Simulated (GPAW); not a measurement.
# Cost against accuracy in the optics of HgSe

How far do the settings move the optical read-outs of HgSe?

Calculated with GPAW 26.7.0; DFT, PBE, plane-wave PAW (GPAW data sets), scalar-relativistic, RPA, optical limit.

Most raw output is cut from this account.

### 1. Starting point

It takes space group F-43m (No. 216, cubic). The conventional cell has a = 6.078 Å, b = 6.078 Å, c = 6.078 Å, α = 90.00°, β = 90.00°, γ = 90.00°. Nearest to Hg lie 4 Se at 2.63 Å. Se has 4 Hg at 2.63 Å nearest. Farther neighbours and most contacts between anions are not listed.

Coordinates:

```cif
data_structure
_symmetry_space_group_name_H-M 'P 1'
_symmetry_Int_Tables_number 1
_cell_length_a 4.2978
_cell_length_b 4.2978
_cell_length_c 4.2978
_cell_angle_alpha 60.000
_cell_angle_beta 60.000
_cell_angle_gamma 60.000
_cell_volume 56.13
loop_
_atom_site_label
_atom_site_type_symbol
_atom_site_fract_x
_atom_site_fract_y
_atom_site_fract_z
_atom_site_occupancy
Hg1 Hg 0.00000 0.00000 0.00000 1
Se2 Se 0.75000 0.75000 0.75000 1
```

### 2. Ground state

The self-consistent density comes first; it also tells whether there is a gap, which decides the occupations and the need for a Drude term.

This step: DFT, PBE, plane-wave PAW (GPAW data sets), scalar-relativistic, ground state (GPAW 26.7.0).

The input, gs.py:

```python
from ase import Atoms
from ase.dft.bandgap import bandgap
from gpaw import GPAW, PW, FermiDirac

atoms = Atoms(['Hg', 'Se'],
              cell=[[0.000000000000, 3.039000000000, 3.039000000000],
                    [3.039000000000, 0.000000000000, 3.039000000000],
                    [3.039000000000, 3.039000000000, 0.000000000000]],
              scaled_positions=[[0.000000000000, 0.000000000000, 0.000000000000],
                                [0.750000000000, 0.750000000000, 0.750000000000]],
              pbc=[True, True, True])
atoms.calc = GPAW(mode=PW(400), xc='PBE', kpts={'size': (6, 6, 6), 'gamma': True},
                  occupations=FermiDirac(0.05), maxiter=150, txt='gs.txt')
print('energy (eV)', atoms.get_potential_energy())
print('Fermi level (eV)', atoms.calc.get_fermi_level())
print('valence electrons', atoms.calc.get_number_of_electrons())
print('gap (eV)', bandgap(atoms.calc, output=None)[0])
print('direct gap (eV)', bandgap(atoms.calc, direct=True, output=None)[0])
atoms.calc.write('gs.gpw')
```

On the command line:

```bash
$ OMP_NUM_THREADS=1 python gs.py
```

The job ended after 7.2 s (1 thread of Intel Xeon Platinum 8175M at 2.50GHz (Skylake/Cascade Lake), shared host; peak memory 0.14 GiB).

This step gave:

| Quantity | Value |
| --- | --- |
| energy | -4.742 eV |
| Fermi energy | 4.509 eV |
| electrons | 24 |

There are states at the Fermi level within the smearing, so the occupations stay smeared and the carriers get a Drude term.

### 3. Bands for the response

The response needs many more empty bands than the density does.

This step: DFT, PBE, plane-wave PAW (GPAW data sets), scalar-relativistic, bands at fixed density (GPAW 26.7.0).

The input, nscf.py:

```python
from ase.dft.bandgap import bandgap
from gpaw import GPAW, FermiDirac

calc = GPAW('gs.gpw').fixed_density(kpts={'size': (12, 12, 12), 'gamma': True}, nbands=47, convergence={'bands': 41},
                                    occupations=FermiDirac(0.05), txt='nscf.txt')
print('gap (eV)', bandgap(calc, output=None)[0])
print('direct gap (eV)', bandgap(calc, direct=True, output=None)[0])
print('top band over the Fermi level (eV)', min(calc.get_eigenvalues(kpt=k)[40] for k in range(len(calc.get_ibz_k_points()))) - calc.get_fermi_level())
calc.write('full.gpw', mode='all')
```

On the command line:

```bash
$ OMP_NUM_THREADS=1 python nscf.py
```

Elapsed: 56 s, on 1 thread; peak memory 0.21 GiB.

### 4. Dielectric function, RPA

Local fields let the induced charge screen the field inside the cell, which as a rule lowers ε, most along directions where the density is uneven.

This step: DFT, PBE, plane-wave PAW (GPAW data sets), scalar-relativistic, RPA, optical limit (GPAW 26.7.0).

The input, df.py:

```python
from gpaw.response.df import DielectricFunction

df = DielectricFunction('full.gpw', frequencies={'type': 'nonlinear', 'domega0': 0.03, 'omega2': 8},
                        ecut=50,
                        eta=0.1,
                        nbands=41,
                        rate=0.05,
                        txt='df.txt')
for direction in ['x']:
    df.get_dielectric_function(xc='RPA', direction=direction, filename=f'df_{direction}.csv')
```

On the command line:

```bash
$ OMP_NUM_THREADS=1 python df.py
```

The job ended after 14 s (1 thread; peak memory 0.31 GiB).

Read-outs, printed or worked out from the files:

| Quantity | Value |
| --- | --- |
| centre of weight of the strongest loss peak in the window | 15.30 eV |

The Im ε, E ∥ x has structure finer than the step of the table below, so its rows give means over 0.5 eV, whole bins alone (the curve runs from 0.305 to 25.0 eV). Peaks (eV: height): 0.49: 10.5, 0.94: 6.19, 1.56: 8.36, 2.10: 10.6, 2.62: 10.1, 3.26: 7.04, 5.12: 8.38.

Sum at mesh points, not converged in k. The Im ε, E ∥ x by photon energy; means over each step:

| photon energy (eV) | Im ε, E ∥ x |
| --- | --- |
| 1.0 | 5.28 |
| 1.5 | 5.91 |
| 2.0 | 7.48 |
| 2.5 | 8.07 |
| 3.0 | 6.32 |
| 3.5 | 5.42 |
| 4.0 | 4.68 |
| 4.5 | 4.58 |
| 5.0 | 7.23 |
| 5.5 | 6.77 |
| 6.0 | 4.21 |
| 6.5 | 4.71 |
| 7.0 | 5.31 |
| 7.5 | 4.56 |
| 8.0 | 3.81 |
| 8.5 | 2.64 |
| 9.0 | 2.19 |
| 9.5 | 1.81 |
| 10.0 | 2.08 |
| 10.5 | 1.78 |
| 11.0 | 1.38 |
| 11.5 | 1.16 |
| 12.0 | 1.06 |
| 12.5 | 1.02 |
| 13.0 | 1.07 |
| 13.5 | 0.952 |
| 14.0 | 0.801 |
| 14.5 | 0.661 |
| 15.0 | 0.581 |
| 15.5 | 0.535 |
| 16.0 | 0.575 |
| 16.5 | 0.602 |
| 17.0 | 0.464 |
| 17.5 | 0.440 |
| 18.0 | 0.534 |
| 18.5 | 0.612 |
| 19.0 | 0.617 |
| 19.5 | 0.497 |
| 20.0 | 0.461 |
| 20.5 | 0.441 |
| 21.0 | 0.444 |
| 21.5 | 0.407 |
| 22.0 | 0.348 |
| 22.5 | 0.326 |
| 23.0 | 0.352 |
| 23.5 | 0.352 |
| 24.0 | 0.322 |
| 24.5 | 0.289 |

### 5. Carrier damping, 0.01 eV

The Drude term's damping is changed.

Changes to df.py since step 4:

```diff
@@ -6,3 +6,3 @@
                         nbands=41,
-                        rate=0.05,
+                        rate=0.01,
                         txt='df.txt')
```

On the command line:

```bash
$ OMP_NUM_THREADS=1 python df.py
```

Wall time 15 s (1 thread); peak memory 0.31 GiB.

The Im ε has structure finer than the step of the table below, so its rows give means over 0.5 eV, whole bins alone (the curve runs from 0.305 to 25.0 eV). Peaks (eV: height): base run 0.49: 10.5, 0.94: 6.19, 1.56: 8.36, 2.10: 10.6, 2.62: 10.1, 3.26: 7.04, 5.12: 8.38; carrier damping, 0.01 eV 0.49: 10.5, 0.94: 6.19, 1.56: 8.36, 2.10: 10.6, 2.62: 10.1, 3.26: 7.04, 5.12: 8.38.

The runs together. The Im ε by photon energy; means over each step:

| photon energy (eV) | base run | carrier damping, 0.01 eV |
| --- | --- | --- |
| 1.0 | 5.28 | 5.28 |
| 1.5 | 5.91 | 5.91 |
| 2.0 | 7.48 | 7.48 |
| 2.5 | 8.07 | 8.07 |
| 3.0 | 6.32 | 6.32 |
| 3.5 | 5.42 | 5.42 |
| 4.0 | 4.68 | 4.68 |
| 4.5 | 4.58 | 4.58 |
| 5.0 | 7.23 | 7.23 |
| 5.5 | 6.77 | 6.77 |
| 6.0 | 4.21 | 4.21 |
| 6.5 | 4.71 | 4.71 |
| 7.0 | 5.31 | 5.31 |
| 7.5 | 4.56 | 4.56 |
| 8.0 | 3.81 | 3.81 |
| 8.5 | 2.64 | 2.64 |
| 9.0 | 2.19 | 2.19 |
| 9.5 | 1.81 | 1.81 |
| 10.0 | 2.08 | 2.08 |
| 10.5 | 1.78 | 1.78 |
| 11.0 | 1.38 | 1.38 |
| 11.5 | 1.16 | 1.16 |
| 12.0 | 1.06 | 1.06 |
| 12.5 | 1.02 | 1.02 |
| 13.0 | 1.07 | 1.07 |
| 13.5 | 0.952 | 0.952 |
| 14.0 | 0.801 | 0.801 |
| 14.5 | 0.661 | 0.661 |
| 15.0 | 0.581 | 0.581 |
| 15.5 | 0.535 | 0.535 |
| 16.0 | 0.575 | 0.575 |
| 16.5 | 0.602 | 0.602 |
| 17.0 | 0.464 | 0.464 |
| 17.5 | 0.440 | 0.440 |
| 18.0 | 0.534 | 0.534 |
| 18.5 | 0.612 | 0.612 |
| 19.0 | 0.617 | 0.617 |
| 19.5 | 0.497 | 0.497 |
| 20.0 | 0.461 | 0.461 |
| 20.5 | 0.441 | 0.441 |
| 21.0 | 0.444 | 0.444 |
| 21.5 | 0.407 | 0.407 |
| 22.0 | 0.348 | 0.348 |
| 22.5 | 0.326 | 0.326 |
| 23.0 | 0.352 | 0.352 |
| 23.5 | 0.352 | 0.352 |
| 24.0 | 0.322 | 0.322 |
| 24.5 | 0.289 | 0.289 |

The centre of weight of the strongest loss peak stays at 15.3 eV, at about the same cost with the bands' step included (this step alone took 15 s, against 14 s).

### 6. Fewer bands

The geometry of step 4 again, with the band count changed.

How many empty bands does the window need?

Changes to df.py since step 5:

```diff
@@ -5,4 +5,4 @@
                         eta=0.1,
-                        nbands=41,
-                        rate=0.01,
+                        nbands=21,
+                        rate=0.05,
                         txt='df.txt')
```

On the command line:

```bash
$ OMP_NUM_THREADS=1 python df.py
```

The job ended after 9.8 s (1 thread; peak memory 0.31 GiB).

The runs together. Table of Im ε by photon energy; read off at these points:

| photon energy (eV) | base run | fewer bands |
| --- | --- | --- |
| 0.5 | 10.3 | 10.2 |
| 1.0 | 5.37 | 5.36 |
| 1.6 | 7.88 | 7.84 |
| 2.0 | 8.72 | 8.64 |
| 2.6 | 9.87 | 9.78 |
| 3.0 | 6.38 | 6.33 |
| 4.0 | 4.29 | 4.22 |
| 5.0 | 8.13 | 7.88 |
| 5.1 | 8.37 | 8.15 |
| 6.0 | 3.81 | 3.75 |
| 7.0 | 5.55 | 5.44 |
| 8.0 | 3.57 | 3.69 |
| 9.0 | 2.03 | 2.11 |
| 10.0 | 2.10 | 2.14 |
| 11.0 | 1.38 | 1.49 |
| 12.0 | 1.04 | - |
| 13.0 | 1.08 | - |
| 14.0 | 0.752 | - |
| 15.0 | 0.605 | - |
| 16.0 | 0.555 | - |
| 17.0 | 0.455 | - |
| 18.0 | 0.549 | - |
| 19.0 | 0.628 | - |
| 20.0 | 0.454 | - |
| 21.0 | 0.451 | - |
| 22.0 | 0.346 | - |
| 23.0 | 0.353 | - |
| 24.0 | 0.318 | - |

### 7. Coarser mesh, 7×7×7

A change of the response mesh tests the sum over the zone.

This step: DFT, PBE, plane-wave PAW (GPAW data sets), scalar-relativistic, bands at fixed density (GPAW 26.7.0).

Changes to nscf.py since step 3:

```diff
@@ -3,3 +3,3 @@
 
-calc = GPAW('gs.gpw').fixed_density(kpts={'size': (12, 12, 12), 'gamma': True}, nbands=47, convergence={'bands': 41},
+calc = GPAW('gs.gpw').fixed_density(kpts={'size': (7, 7, 7), 'gamma': True}, nbands=47, convergence={'bands': 41},
                                     occupations=FermiDirac(0.05), txt='nscf.txt')
```

On the command line:

```bash
$ OMP_NUM_THREADS=1 python nscf.py
```

The job ended after 20 s (1 thread; peak memory 0.16 GiB).

### 8. Dielectric function on the coarser mesh, 7×7×7

The spectrum is a sum over the zone, so the mesh is the first thing to converge.

This step: DFT, PBE, plane-wave PAW (GPAW data sets), scalar-relativistic, RPA, optical limit (GPAW 26.7.0).

Changes to df.py since step 6:

```diff
@@ -5,3 +5,3 @@
                         eta=0.1,
-                        nbands=21,
+                        nbands=41,
                         rate=0.05,
```

On the command line:

```bash
$ OMP_NUM_THREADS=1 python df.py
```

Elapsed: 7.8 s, on 1 thread; peak memory 0.3 GiB.

This step gave:

```
centre of weight of the strongest loss peak in the window : 16.28 eV
```

The sum runs over mesh points 0.26 Å⁻¹ apart with no interpolation, so peaks are partly noise of the mesh, and the Drude plasma energy, a sum over the Fermi surface, isn't converged.

The Im ε has structure finer than the step of the table below, so its rows give means over 0.5 eV, whole bins alone (the curve runs from 0.305 to 25.0 eV). Peaks (eV: height): base run 0.49: 10.5, 0.94: 6.19, 1.56: 8.36, 2.10: 10.6, 2.62: 10.1, 3.26: 7.04, 5.12: 8.38; dielectric function on the coarser mesh, 7×7×7 0.98: 22.9, 1.84: 20.0, 2.78: 10.4, 3.30: 9.73, 4.65: 11.0, 5.56: 7.67, 6.82: 7.50.

The runs together. Im ε against photon energy; means over each step:

| photon energy (eV) | base run | dielectric function on the coarser mesh, 7×7×7 |
| --- | --- | --- |
| 1.0 | 5.28 | 12.1 |
| 1.5 | 5.91 | 4.19 |
| 2.0 | 7.48 | 12.6 |
| 2.5 | 8.07 | 4.46 |
| 3.0 | 6.32 | 7.90 |
| 3.5 | 5.42 | 5.53 |
| 4.0 | 4.68 | 4.21 |
| 4.5 | 4.58 | 6.22 |
| 5.0 | 7.23 | 5.88 |
| 5.5 | 6.77 | 6.35 |
| 6.0 | 4.21 | 4.78 |
| 6.5 | 4.71 | 4.97 |
| 7.0 | 5.31 | 4.90 |
| 7.5 | 4.56 | 4.54 |
| 8.0 | 3.81 | 4.07 |
| 8.5 | 2.64 | 2.96 |
| 9.0 | 2.19 | 1.71 |
| 9.5 | 1.81 | 1.86 |
| 10.0 | 2.08 | 2.09 |
| 10.5 | 1.78 | 1.89 |
| 11.0 | 1.38 | 1.35 |
| 11.5 | 1.16 | 1.05 |
| 12.0 | 1.06 | 1.08 |
| 12.5 | 1.02 | 1.10 |
| 13.0 | 1.07 | 1.07 |
| 13.5 | 0.952 | 0.899 |
| 14.0 | 0.801 | 0.848 |
| 14.5 | 0.661 | 0.670 |
| 15.0 | 0.581 | 0.519 |
| 15.5 | 0.535 | 0.494 |
| 16.0 | 0.575 | 0.597 |
| 16.5 | 0.602 | 0.706 |
| 17.0 | 0.464 | 0.437 |
| 17.5 | 0.440 | 0.448 |
| 18.0 | 0.534 | 0.467 |
| 18.5 | 0.612 | 0.640 |
| 19.0 | 0.617 | 0.598 |
| 19.5 | 0.497 | 0.490 |
| 20.0 | 0.461 | 0.487 |
| 20.5 | 0.441 | 0.445 |
| 21.0 | 0.444 | 0.436 |
| 21.5 | 0.407 | 0.464 |
| 22.0 | 0.348 | 0.312 |
| 22.5 | 0.326 | 0.284 |
| 23.0 | 0.352 | 0.351 |
| 23.5 | 0.352 | 0.369 |
| 24.0 | 0.322 | 0.344 |
| 24.5 | 0.289 | 0.297 |

The centre of weight of the strongest loss peak goes from 15.3 to 16.3 eV, in 40 % of the base run's time with the bands' step included (this step alone took 7.8 s, against 14 s).

### 9. What came out

| Item | Value |
| --- | --- |
| centre of weight of the strongest loss peak in the window, first axis | 15.3 eV |

The centre of weight of the loss peak moves most in “dielectric function on the coarser mesh, 7×7×7” (+6 %). It changes by under 1 % in “carrier damping, 0.01 eV”. The carriers' damping of 0.05 eV is typed, not computed; it shapes the response at the lowest energies. Spin-orbit coupling is left out although heavy atoms are present. In this version of GPAW the matrix elements of the optical limit are incomplete, which can lower ε − 1 by up to a tenth where first-row anions or d states rule, and shift it by more in d metals. GPAW's carrier term has the form −ωp²/(ω + i·rate)², which damps like twice the rate and fails at low energy, so the curves leave the lowest energies out. In the base run the sum runs over mesh points 0.15 Å⁻¹ apart with no interpolation, so peaks are partly noise of the mesh, and the Drude plasma energy, a sum over the Fermi surface, isn't converged.

[Machine, clock and banner lines and Python warnings are left out of the logs.]

[Logs are printed without paths, hosts, clocks, repeated set-up lines and the standing remarks that a program may print on its own settings, such as how far it seeks lower states.]

[Hosts, paths, dates, database ids (printed as entryN), source tags and the programs' standing remarks are cut or masked in the printed files.]
